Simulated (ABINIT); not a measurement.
**CaF2 (Fm-3m): least direct gap against volume**

The cell of CaF2 (Fm-3m) is scaled evenly and the response computed anew at each volume, on one mesh. The atoms keep their fractional positions.

The structure is cubic, space group Fm-3m (No. 225). The conventional cell has a = 5.462 Å, b = 5.462 Å, c = 5.462 Å, α = 90.00°, β = 90.00°, γ = 90.00°. Ca on site a has 8 F at 2.37 Å as nearest neighbours. Around F on site c lie 4 Ca at 2.37 Å.

Method: ABINIT 10.8.3, LDA, independent particles, k-mesh 10×10×10, Lorentzian half width 0.04 eV.

Launch of the response step: `optic optic.abi`. The series took 3.6 min in all, its band step included, on 4 threads of Arm Neoverse V2 (shared host).

```
V/V₀  V (Å³, primitive cell)  least direct gap (eV)
0.94                   38.29                      ?
0.97                   39.52                  7.393
1.00                   40.74                  7.206
1.03                   41.96                  7.029
1.06                   43.18                  6.861
```

For small changes the quantity should be close to linear in ln V.

Working, on the rows shown:

| x = ln(V/V₀) | y = least direct gap |
| --- | --- |
| -0.0304592 | 7.393 |
| 0 | 7.206 |
| 0.0295588 | 7.029 |
| 0.0582689 | 6.861 |

Means: x̄ = 0.014342, ȳ = 7.1223. Σ(x − x̄)(y − ȳ) = -0.02623, Σ(x − x̄)² = 0.004374. Slope = -0.02623 / 0.004374 = -5.996; intercept = ȳ − slope · x̄ = 7.2082. The line misses the rows shown by at most 0.0022 eV.

Q: Predict the last column of the withheld row from the fit.

A: At x = -0.061875 the line gives y = 7.5792 eV. The run gave 7.590 eV, so the extrapolation is off by 0.011 eV, 1.5 % of the range in the table.

Between the rows on either side of x = 0 the slope is (7.029 − 7.393) / (0.029559 − (-0.030459)) = -6.065. That is a volume deformation potential of -6.1 eV: the least direct gap on this mesh widens by 61 meV for each per cent of compression. LDA gaps are as a rule too small.

[Logs are printed without paths, hosts, clocks, repeated set-up lines and the standing remarks that a program may print on its own settings, such as how far it seeks lower states.]
